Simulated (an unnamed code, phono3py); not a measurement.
# Scattering channels in CeO2 (Fm-3m), one at a time, part 3 of 5

Aim: with force constants in hand, see how mesh, solver, isotopes and boundaries change the conductivity of CeO2.

Experimental results on record:
- thermal conductivity 10.8 W/m/K near room temperature (given in “Predicting the lattice thermal conductivity of solids by solving the Boltzmann transport equation: AFLOW - AAPL an automated, accurate and efficient framework”, 2017, arXiv:1611.05481)

phono3py 4.10.0; DFT PBEsol, scalar-relativistic, plane waves, PAW; phono3py on the unnamed code's force constants.

So far, κ at 300 K (W/m/K): step 2 (relaxation-time solution) 15.8; step 9 (q-mesh of the transport sums 23×23×23) 16.1; step 10 (q-mesh of the transport sums 29×29×29) 16.4; step 12 (boundary mean free path 1 micrometre) 15.0; step 13 (boundary mean free path 10 micrometre) 15.7.

## Step 14: Direct solution of the linearised equation, third order supercell 3×3×3, supercell 6×6×6

Solving the linearised equation directly keeps the heat that normal processes pass on between modes; it is dearer, so the mesh may be smaller.

phono3py.yaml reads:

```yaml
phono3py:
  version: "4.10.0"
  frequency_unit_conversion_factor: 15.633302
  symmetry_tolerance: 1.00000e-05

physical_unit:
  atomic_mass: "AMU"
  length: "angstrom"

space_group:
  type: "Fm-3m"
  number: 225
  Hall_symbol: "-F 4 2 3"

primitive_matrix:
- [  1.000000000000000,  0.000000000000000,  0.000000000000000 ]
- [  0.000000000000000,  1.000000000000000,  0.000000000000000 ]
- [  0.000000000000000,  0.000000000000000,  1.000000000000000 ]

supercell_matrix:
- [   3,   0,   0 ]
- [   0,   3,   0 ]
- [   0,   0,   3 ]

# [primitive_cell block left out]
unit_cell:
  lattice:
  - [     0.000000000000000,     2.699017336500000,     2.699017336500000 ] # a
  - [     2.699017336500000,     0.000000000000000,     2.699017336500000 ] # b
  - [     2.699017336500000,     2.699017336500000,     0.000000000000000 ] # c
  points:
  - symbol: Ce # 1
    coordinates: [  0.000000000000000,  0.000000000000000,  0.000000000000000 ]
    mass: 140.116000
    reduced_to: 1
  - symbol: O # 2
    coordinates: [  0.250000000000000,  0.250000000000000,  0.250000000000000 ]
    mass: 15.999000
    reduced_to: 2
  - symbol: O # 3
    coordinates: [  0.750000000000000,  0.750000000000000,  0.750000000000000 ]
    mass: 15.999000
    reduced_to: 3

# [supercell block left out]
phonon_supercell_matrix:
- [   6,   0,   0 ]
- [   0,   6,   0 ]
- [   0,   0,   6 ]

# [phonon_primitive_cell block left out]
# [phonon_supercell block left out]
nac:
  born_effective_charge:
  - # 1 (Ce)
    - [  5.766120344820977,  0.000000000000000,  0.000000000000000 ]
    - [  0.000000000000000,  5.766120344820977,  0.000000000000000 ]
    - [  0.000000000000000,  0.000000000000000,  5.766120344820977 ]
  - # 2 (O)
    - [ -2.883060172410489,  0.000000000000000,  0.000000000000000 ]
    - [  0.000000000000000, -2.883060172410489,  0.000000000000000 ]
    - [  0.000000000000000,  0.000000000000000, -2.883060172410489 ]
  - # 3 (O)
    - [ -2.883060172410489,  0.000000000000000,  0.000000000000000 ]
    - [  0.000000000000000, -2.883060172410489,  0.000000000000000 ]
    - [  0.000000000000000,  0.000000000000000, -2.883060172410489 ]
  dielectric_constant:
    - [  7.752412406633423,  0.000000000000000,  0.000000000000000 ]
    - [  0.000000000000000,  7.752412406633423,  0.000000000000000 ]
    - [  0.000000000000000,  0.000000000000000,  7.752412406633423 ]
  unit_conversion_factor: 14.399645
```

Command:

```console
phono3py phono3py.yaml --mesh 15 15 15 --lbte --isotope --ts 100 300 600
```

Log:

```text
[banner, memory and clock lines left out]
Rust backend (phonors) using rayon (16 threads).
Running in phono3py.load mode.
Spglib version 2.8.0
----------------------------- General settings -----------------------------
Run mode: conductivity-LBTE
HDF5 data compression filter: gzip
Crystal structure was read from "phono3py.yaml".
Supercell (dim): [3 3 3]
Phonon supercell (dim-fc2): [6 6 6]
Primitive matrix:
  [1. 0. 0.]
  [0. 1. 0.]
  [0. 0. 1.]
Spacegroup: Fm-3m (225)
Use -v option to watch primitive cell, unit cell, and supercell structures.
NAC parameters were read from "phono3py.yaml".
fc3 was read from "fc3.hdf5".
fc2 was read from "fc2.hdf5".
----------------------------- Force constants ------------------------------
Max drift of fc3: -0.00000000 (xzx) -0.00000000 (xzx) -0.00000000 (xxz)
Max drift of fc2: -0.00000000 (zz) -0.00000000 (zz)
--------------------------- Calculation settings ---------------------------
Non-analytical term correction (NAC): True
NAC unit conversion factor:  14.39964
BZ integration: Tetrahedron-method
Temperatures: 100.0  300.0  600.0
Cutoff frequency: 0.01
Mesh sampling: [ 15 15 15 ]
Generating grid system ... [ 15 15 15 ]
fc3-r2q-transformation over three atoms: True
--------------------------- Phonon calculations ----------------------------
  PRB 50, 13035(R) (1994), PRB 55, 10355 (1997)
  G-cutoff distance: 1.22, Number of G-points: 307, Lambda: 0.35
Running harmonic phonon calculations...
------------------- Lattice thermal conductivity (LBTE) -------------------
Running heat capacity calculations...
Running velocity calculations...
Running isotope scattering calculations with tetrahedron method...
======================= Grid point 0 (1/120) =======================
q-point: ( 0.00  0.00  0.00)
Boundary mean free path (millimeter): 1000.000
Mass variance parameters: 2.25e-05 3.36e-05 3.36e-05
Number of triplets: 120
Frequency     group velocity (x, y, z)     |gv|
  -0.000   (   0.000    0.000    0.000)    0.000
  -0.000   (   0.000    0.000    0.000)    0.000
  -0.000   (   0.000    0.000    0.000)    0.000
   8.300   (   0.000    0.000    0.000)    0.000
   8.300   (   0.000    0.000    0.000)    0.000
   8.300   (   0.000    0.000    0.000)    0.000
  13.025   (   0.000    0.000    0.000)    0.000
  13.025   (   0.000    0.000    0.000)    0.000
  13.025   (   0.000    0.000    0.000)    0.000
======================= Grid point 1 (2/120) =======================
q-point: ( 0.07  0.00  0.00)
Boundary mean free path (millimeter): 1000.000
Mass variance parameters: 2.25e-05 3.36e-05 3.36e-05
Number of triplets: 344
Frequency     group velocity (x, y, z)     |gv|
   0.796   ( -21.058   21.058   21.058)   36.474
   0.796   ( -21.058   21.058   21.058)   36.474
   1.300   ( -34.626   34.626   34.626)   59.974
   8.337   (  -2.026    2.026    2.026)    3.509
   8.337   (  -2.026    2.026    2.026)    3.509
  12.976   (   2.633   -2.633   -2.633)    4.561
  12.976   (   2.633   -2.633   -2.633)    4.561
[...]
[117 grid points left out]
======================= Grid point 802 (120/120) =======================
q-point: (-0.27  0.47  0.20)
Boundary mean free path (millimeter): 1000.000
Mass variance parameters: 2.25e-05 3.36e-05 3.36e-05
Number of triplets: 904
Frequency     group velocity (x, y, z)     |gv|
[...]
5.720   (  -0.868   27.714   -0.000)   27.728
   5.932   (  13.453  -16.595    0.000)   21.363
   6.093   (  -6.419    1.838   -0.000)    6.677
   6.491   ( -24.496  -12.062   -0.000)   27.304
  10.504   (   1.417   48.577   -0.000)   48.598
  11.109   (  -3.190  -44.668    0.000)   44.782
  13.862   (   3.146    3.285   -0.000)    4.548
  16.682   (   3.239   -2.063    0.000)    3.840
=================== End of collection of collisions ===================
- Collision matrix shape (1, 3, 120, 9, 3, 120, 9, 3)
- Averaging collision matrix elements by phonon degeneracy [0.118s]
- Making collision matrix symmetric (Rust) [0.008s]
Diagonalize by scipy.linalg.lapack.dsyev sum=8.1e+01 d=-1.4e-14 [64.521s]
Pinv by ignoring 1014/3240 dims under abs(eig)<1.0e-08 (np.dot) [0.011s]
----------- Thermal conductivity (W/m-k) with tetrahedron method -----------
#  T(K)        xx         yy         zz         yz         xz         xy
  100.0      60.528     60.528     60.528     -0.000      0.000      0.000
  (RTA)      60.795     60.795     60.795     -0.000      0.000      0.000
Diagonalize by scipy.linalg.lapack.dsyev sum=2.0e+02 d=-2.8e-14 [65.929s]
Pinv by ignoring 1014/3240 dims under abs(eig)<1.0e-08 (np.dot) [0.011s]
#  T(K)        xx         yy         zz         yz         xz         xy
  300.0      15.565     15.565     15.565     -0.000      0.000      0.000
  (RTA)      15.321     15.321     15.321     -0.000      0.000      0.000
Diagonalize by scipy.linalg.lapack.dsyev sum=4.0e+02 d=0.0e+00 [66.938s]
Pinv by ignoring 1014/3240 dims under abs(eig)<1.0e-08 (np.dot) [0.013s]
#  T(K)        xx         yy         zz         yz         xz         xy
  600.0       7.697      7.697      7.697     -0.000      0.000      0.000
  (RTA)       7.549      7.549      7.549     -0.000      0.000      0.000
Thermal conductivity related properties were written into
"kappa-m151515.hdf5".
Eigenvalues of collision matrix were written into "coleigs-m151515.hdf5"
Summary of calculation was written in "phono3py.yaml".
```

The job ended after 3.8 min (16 threads of Arm Neoverse N1, shared host; peak memory 0.49 GiB).

This step gave:

| Property | Result |
| --- | --- |
| κ at 300 K | 15.56 W/m/K |
| κ xx, yy, zz at 300 K | 15.56, 15.56, 15.56 W/m/K |

W/m/K. Kappa, by row:

| T (K) | xx | yy | zz | yz | xz | xy | RTA mean |
| --- | --- | --- | --- | --- | --- | --- | --- |
| 100 | 60.53 | 60.53 | 60.53 | 0 | 0 | 0 | 60.79 |
| 300 | 15.56 | 15.56 | 15.56 | 0 | 0 | 0 | 15.32 |
| 600 | 7.697 | 7.697 | 7.697 | 0 | 0 | 0 | 7.549 |

On this mesh the direct solution gives 15.6 W/(m K) at 300 K; the base run used another mesh, so the two can't be set side by side.

## Step 15: Adding coherences, third order supercell 3×3×3, supercell 6×6×6

Close branches can carry heat by tunnelling between them, which the particle picture leaves out.

phono3py.yaml is that of step 14.

Command:

```console
phono3py phono3py.yaml --mesh 19 19 19 --br --isotope --tt smm19 --ts 100 150 200 300 400 500 600 800
```

Log:

```text
[banner, memory and clock lines left out]
Rust backend (phonors) using rayon (16 threads).
Running in phono3py.load mode.
Spglib version 2.8.0
----------------------------- General settings -----------------------------
Run mode: conductivity-RTA
HDF5 data compression filter: gzip
Crystal structure was read from "phono3py.yaml".
Supercell (dim): [3 3 3]
Phonon supercell (dim-fc2): [6 6 6]
Primitive matrix:
  [1. 0. 0.]
  [0. 1. 0.]
  [0. 0. 1.]
Spacegroup: Fm-3m (225)
Use -v option to watch primitive cell, unit cell, and supercell structures.
NAC parameters were read from "phono3py.yaml".
fc3 was read from "fc3.hdf5".
fc2 was read from "fc2.hdf5".
----------------------------- Force constants ------------------------------
Max drift of fc3: -0.00000000 (xzx) -0.00000000 (xzx) -0.00000000 (xxz)
Max drift of fc2: -0.00000000 (zz) -0.00000000 (zz)
--------------------------- Calculation settings ---------------------------
Non-analytical term correction (NAC): True
NAC unit conversion factor:  14.39964
BZ integration: Tetrahedron-method
Temperature:  100.0  150.0  200.0  300.0  400.0 ... 800.0
Cutoff frequency: 0.01
Mesh sampling: [ 19 19 19 ]
Generating grid system ... [ 19 19 19 ]
fc3-r2q-transformation over three atoms: True
Optional transport type: SMM19
--------------------------- Phonon calculations ----------------------------
  PRB 50, 13035(R) (1994), PRB 55, 10355 (1997)
  G-cutoff distance: 1.22, Number of G-points: 307, Lambda: 0.35
Running harmonic phonon calculations...
-------------------- Lattice thermal conductivity (RTA) --------------------
Running heat capacity calculations...
Running velocity calculations...
Running isotope scattering calculations with tetrahedron method...
======================= Grid point 0 (1/220) =======================
q-point: ( 0.00  0.00  0.00)
Boundary mean free path (millimeter): 1000.000
Mass variance parameters: 2.25e-05 3.36e-05 3.36e-05
Number of triplets: 220
Frequency     group velocity (x, y, z)     |gv|
  -0.000   (   0.000    0.000    0.000)    0.000
  -0.000   (   0.000    0.000    0.000)    0.000
  -0.000   (   0.000    0.000    0.000)    0.000
   8.300   (   0.000    0.000    0.000)    0.000
   8.300   (   0.000    0.000    0.000)    0.000
   8.300   (   0.000    0.000    0.000)    0.000
  13.025   (   0.000    0.000    0.000)    0.000
  13.025   (   0.000    0.000    0.000)    0.000
  13.025   (   0.000    0.000    0.000)    0.000
======================= Grid point 1 (2/220) =======================
q-point: ( 0.05  0.00  0.00)
Boundary mean free path (millimeter): 1000.000
Mass variance parameters: 2.25e-05 3.36e-05 3.36e-05
Number of triplets: 670
Frequency     group velocity (x, y, z)     |gv|
   0.631   ( -21.301   21.301   21.301)   36.894
   0.631   ( -21.301   21.301   21.301)   36.894
   1.029   ( -34.887   34.887   34.887)   60.425
   8.323   (  -1.586    1.586    1.586)    2.747
   8.323   (  -1.586    1.586    1.586)    2.747
  12.994   (   2.099   -2.099   -2.099)    3.636
  12.994   (   2.099   -2.099   -2.099)    3.636
[...]
[217 grid points left out]
======================= Grid point 1647 (220/220) =======================
q-point: (-0.26  0.47  0.21)
Boundary mean free path (millimeter): 1000.000
Mass variance parameters: 2.25e-05 3.36e-05 3.36e-05
Number of triplets: 1810
Frequency     group velocity (x, y, z)     |gv|
[...]
5.754   (  -0.566   27.976   -0.000)   27.982
   5.942   (  12.754  -20.311    0.000)   23.983
   6.081   (  -5.740    3.733   -0.000)    6.847
   6.417   ( -21.008  -10.597   -0.000)   23.529
  10.570   (   1.093   48.193   -0.000)   48.205
  11.043   (  -2.562  -45.143    0.000)   45.216
  13.873   (   2.447    2.554   -0.000)    3.538
  16.687   (   2.585   -1.617    0.000)    3.049
=================== End of collection of collisions ===================
----------- Thermal conductivity (W/m-k) with tetrahedron method -----------
#          T(K)        xx         yy         zz         yz         xz         xy
K_intra   100.0      63.090     63.090     63.090     -0.000      0.000      0.000
K_intra   150.0      34.638     34.638     34.638     -0.000      0.000      0.000
K_intra   200.0      24.489     24.489     24.489     -0.000      0.000      0.000
K_intra   300.0      15.769     15.769     15.769     -0.000      0.000      0.000
K_intra   400.0      11.712     11.712     11.712     -0.000      0.000      0.000
K_intra   500.0       9.333      9.333      9.333     -0.000      0.000      0.000
K_intra   600.0       7.762      7.762      7.762     -0.000      0.000      0.000
K_intra   800.0       5.812      5.812      5.812     -0.000      0.000      0.000

K_inter   100.0       0.434      0.434      0.434     -0.000      0.000      0.000
K_inter   150.0       0.360      0.360      0.360     -0.000      0.000      0.000
K_inter   200.0       0.401      0.401      0.401     -0.000      0.000      0.000
K_inter   300.0       0.460      0.460      0.460     -0.000      0.000      0.000
K_inter   400.0       0.487      0.487      0.487     -0.000      0.000      0.000
K_inter   500.0       0.500      0.500      0.500     -0.000      0.000      0.000
K_inter   600.0       0.506      0.506      0.506     -0.000      0.000      0.000
K_inter   800.0       0.509      0.509      0.509     -0.000      0.000      0.000

K_TOT     100.0      63.524     63.524     63.524     -0.000      0.000      0.000
K_TOT     150.0      34.998     34.998     34.998     -0.000      0.000      0.000
K_TOT     200.0      24.890     24.890     24.890     -0.000      0.000      0.000
K_TOT     300.0      16.230     16.230     16.230     -0.000      0.000      0.000
K_TOT     400.0      12.199     12.199     12.199     -0.000      0.000      0.000
K_TOT     500.0       9.833      9.833      9.833     -0.000      0.000      0.000
K_TOT     600.0       8.268      8.268      8.268     -0.000      0.000      0.000
K_TOT     800.0       6.321      6.321      6.321     -0.000      0.000      0.000

Thermal conductivity related properties were written into
"kappa-m191919.hdf5".
Summary of calculation was written in "phono3py.yaml".
```

The job ended after 87 s (16 threads; peak memory 0.49 GiB).

This step gave:

```yaml
kappa_at_300_k: 16.23 W/m/K
kappa_xx_yy_zz_at_300_k: 16.23, 16.23, 16.23 W/m/K
```

W/m/K. Kappa, by row:

| T (K) | xx | yy | zz | yz | xz | xy | intra mean | inter mean |
| --- | --- | --- | --- | --- | --- | --- | --- | --- |
| 100 | 63.52 | 63.52 | 63.52 | 0 | 0 | 0 | 63.09 | 0.4339 |
| 150 | 35 | 35 | 35 | 0 | 0 | 0 | 34.64 | 0.3605 |
| 200 | 24.89 | 24.89 | 24.89 | 0 | 0 | 0 | 24.49 | 0.4006 |
| 300 | 16.23 | 16.23 | 16.23 | 0 | 0 | 0 | 15.77 | 0.4604 |
| 400 | 12.2 | 12.2 | 12.2 | 0 | 0 | 0 | 11.71 | 0.4873 |
| 500 | 9.833 | 9.833 | 9.833 | 0 | 0 | 0 | 9.333 | 0.4997 |
| 600 | 8.268 | 8.268 | 8.268 | 0 | 0 | 0 | 7.762 | 0.5056 |
| 800 | 6.321 | 6.321 | 6.321 | 0 | 0 | 0 | 5.812 | 0.5095 |

κ at 300 K goes from 15.8 in the base run to 16.2 W/(m K).

## Step 16: Gaussian smearing, third order supercell 3×3×3, supercell 6×6×6

A Gaussian replaces the tetrahedron method for energy conservation; its width must match the mesh.

phono3py.yaml is that of step 15.

Command:

```console
phono3py phono3py.yaml --mesh 19 19 19 --br --isotope --sigma 0.1 --ts 100 300 600
```

Log:

```text
[banner, memory and clock lines left out]
Rust backend (phonors) using rayon (16 threads).
Running in phono3py.load mode.
Spglib version 2.8.0
----------------------------- General settings -----------------------------
Run mode: conductivity-RTA
HDF5 data compression filter: gzip
Crystal structure was read from "phono3py.yaml".
Supercell (dim): [3 3 3]
Phonon supercell (dim-fc2): [6 6 6]
Primitive matrix:
  [1. 0. 0.]
  [0. 1. 0.]
  [0. 0. 1.]
Spacegroup: Fm-3m (225)
Use -v option to watch primitive cell, unit cell, and supercell structures.
NAC parameters were read from "phono3py.yaml".
fc3 was read from "fc3.hdf5".
fc2 was read from "fc2.hdf5".
----------------------------- Force constants ------------------------------
Max drift of fc3: -0.00000000 (xzx) -0.00000000 (xzx) -0.00000000 (xxz)
Max drift of fc2: -0.00000000 (zz) -0.00000000 (zz)
--------------------------- Calculation settings ---------------------------
Non-analytical term correction (NAC): True
NAC unit conversion factor:  14.39964
BZ integration: Smearing=0.1
Temperature:  100.0  300.0  600.0
Cutoff frequency: 0.01
Mesh sampling: [ 19 19 19 ]
Generating grid system ... [ 19 19 19 ]
fc3-r2q-transformation over three atoms: True
--------------------------- Phonon calculations ----------------------------
  PRB 50, 13035(R) (1994), PRB 55, 10355 (1997)
  G-cutoff distance: 1.22, Number of G-points: 307, Lambda: 0.35
Running harmonic phonon calculations...
-------------------- Lattice thermal conductivity (RTA) --------------------
Running heat capacity calculations...
Running velocity calculations...
Running isotope scattering calculations sigma=0.1...
======================= Grid point 0 (1/220) =======================
q-point: ( 0.00  0.00  0.00)
Boundary mean free path (millimeter): 1000.000
Mass variance parameters: 2.25e-05 3.36e-05 3.36e-05
Number of triplets: 220
Frequency     group velocity (x, y, z)     |gv|
  -0.000   (   0.000    0.000    0.000)    0.000
  -0.000   (   0.000    0.000    0.000)    0.000
  -0.000   (   0.000    0.000    0.000)    0.000
   8.300   (   0.000    0.000    0.000)    0.000
   8.300   (   0.000    0.000    0.000)    0.000
   8.300   (   0.000    0.000    0.000)    0.000
  13.025   (   0.000    0.000    0.000)    0.000
  13.025   (   0.000    0.000    0.000)    0.000
  13.025   (   0.000    0.000    0.000)    0.000
======================= Grid point 1 (2/220) =======================
q-point: ( 0.05  0.00  0.00)
Boundary mean free path (millimeter): 1000.000
Mass variance parameters: 2.25e-05 3.36e-05 3.36e-05
Number of triplets: 670
Frequency     group velocity (x, y, z)     |gv|
   0.631   ( -21.301   21.301   21.301)   36.894
   0.631   ( -21.301   21.301   21.301)   36.894
   1.029   ( -34.887   34.887   34.887)   60.425
   8.323   (  -1.586    1.586    1.586)    2.747
   8.323   (  -1.586    1.586    1.586)    2.747
  12.994   (   2.099   -2.099   -2.099)    3.636
  12.994   (   2.099   -2.099   -2.099)    3.636
[...]
[217 grid points left out]
======================= Grid point 1647 (220/220) =======================
q-point: (-0.26  0.47  0.21)
Boundary mean free path (millimeter): 1000.000
Mass variance parameters: 2.25e-05 3.36e-05 3.36e-05
Number of triplets: 1810
Frequency     group velocity (x, y, z)     |gv|
[...]
5.754   (  -0.566   27.976   -0.000)   27.982
   5.942   (  12.754  -20.311    0.000)   23.983
   6.081   (  -5.740    3.733   -0.000)    6.847
   6.417   ( -21.008  -10.597   -0.000)   23.529
  10.570   (   1.093   48.193   -0.000)   48.205
  11.043   (  -2.562  -45.143    0.000)   45.216
  13.873   (   2.447    2.554   -0.000)    3.538
  16.687   (   2.585   -1.617    0.000)    3.049
=================== End of collection of collisions ===================
----------- Thermal conductivity (W/m-k) for sigma=0.1 -----------
#  T(K)        xx         yy         zz         yz         xz         xy
  100.0      63.104     63.104     63.104     -0.000      0.000      0.000
  300.0      15.895     15.895     15.895     -0.000      0.000      0.000
  600.0       7.826      7.826      7.826     -0.000      0.000      0.000

Thermal conductivity related properties and sigma 0.1
were written into "kappa-m191919-s0.1.hdf5".
Summary of calculation was written in "phono3py.yaml".
```

The job ended after 83 s (16 threads; peak memory 0.49 GiB; 20 min of CPU time).

This step gave:

```
κ at 300 K            : 15.89 W/m/K
κ xx, yy, zz at 300 K : 15.89, 15.89, 15.89 W/m/K
```

W/m/K. Kappa, by row:

| T (K) | xx | yy | zz | yz | xz | xy |
| --- | --- | --- | --- | --- | --- | --- |
| 100 | 63.1 | 63.1 | 63.1 | 0 | 0 | 0 |
| 300 | 15.89 | 15.89 | 15.89 | 0 | 0 | 0 |
| 600 | 7.826 | 7.826 | 7.826 | 0 | 0 | 0 |

With a width of 0.1 THz κ at 300 K is 15.9 W/(m K), +0.8 % from the tetrahedron value.

(Continued in part 4 of 5.)

[Logs are printed without paths, hosts, clocks, repeated set-up lines and the standing remarks that a program may print on its own settings, such as how far it seeks lower states.]

[Hosts, paths, dates, database ids (printed as entryN), source tags and the programs' standing remarks are cut or masked in the printed files.]

[A step with changed settings may run another functional than the one named; its input shows which.]

[Pressures of single members of a volume series are the stress at the run's cutoff; with an incomplete basis they can lie off −dE/dV of the same runs, and they are not shown converged.]
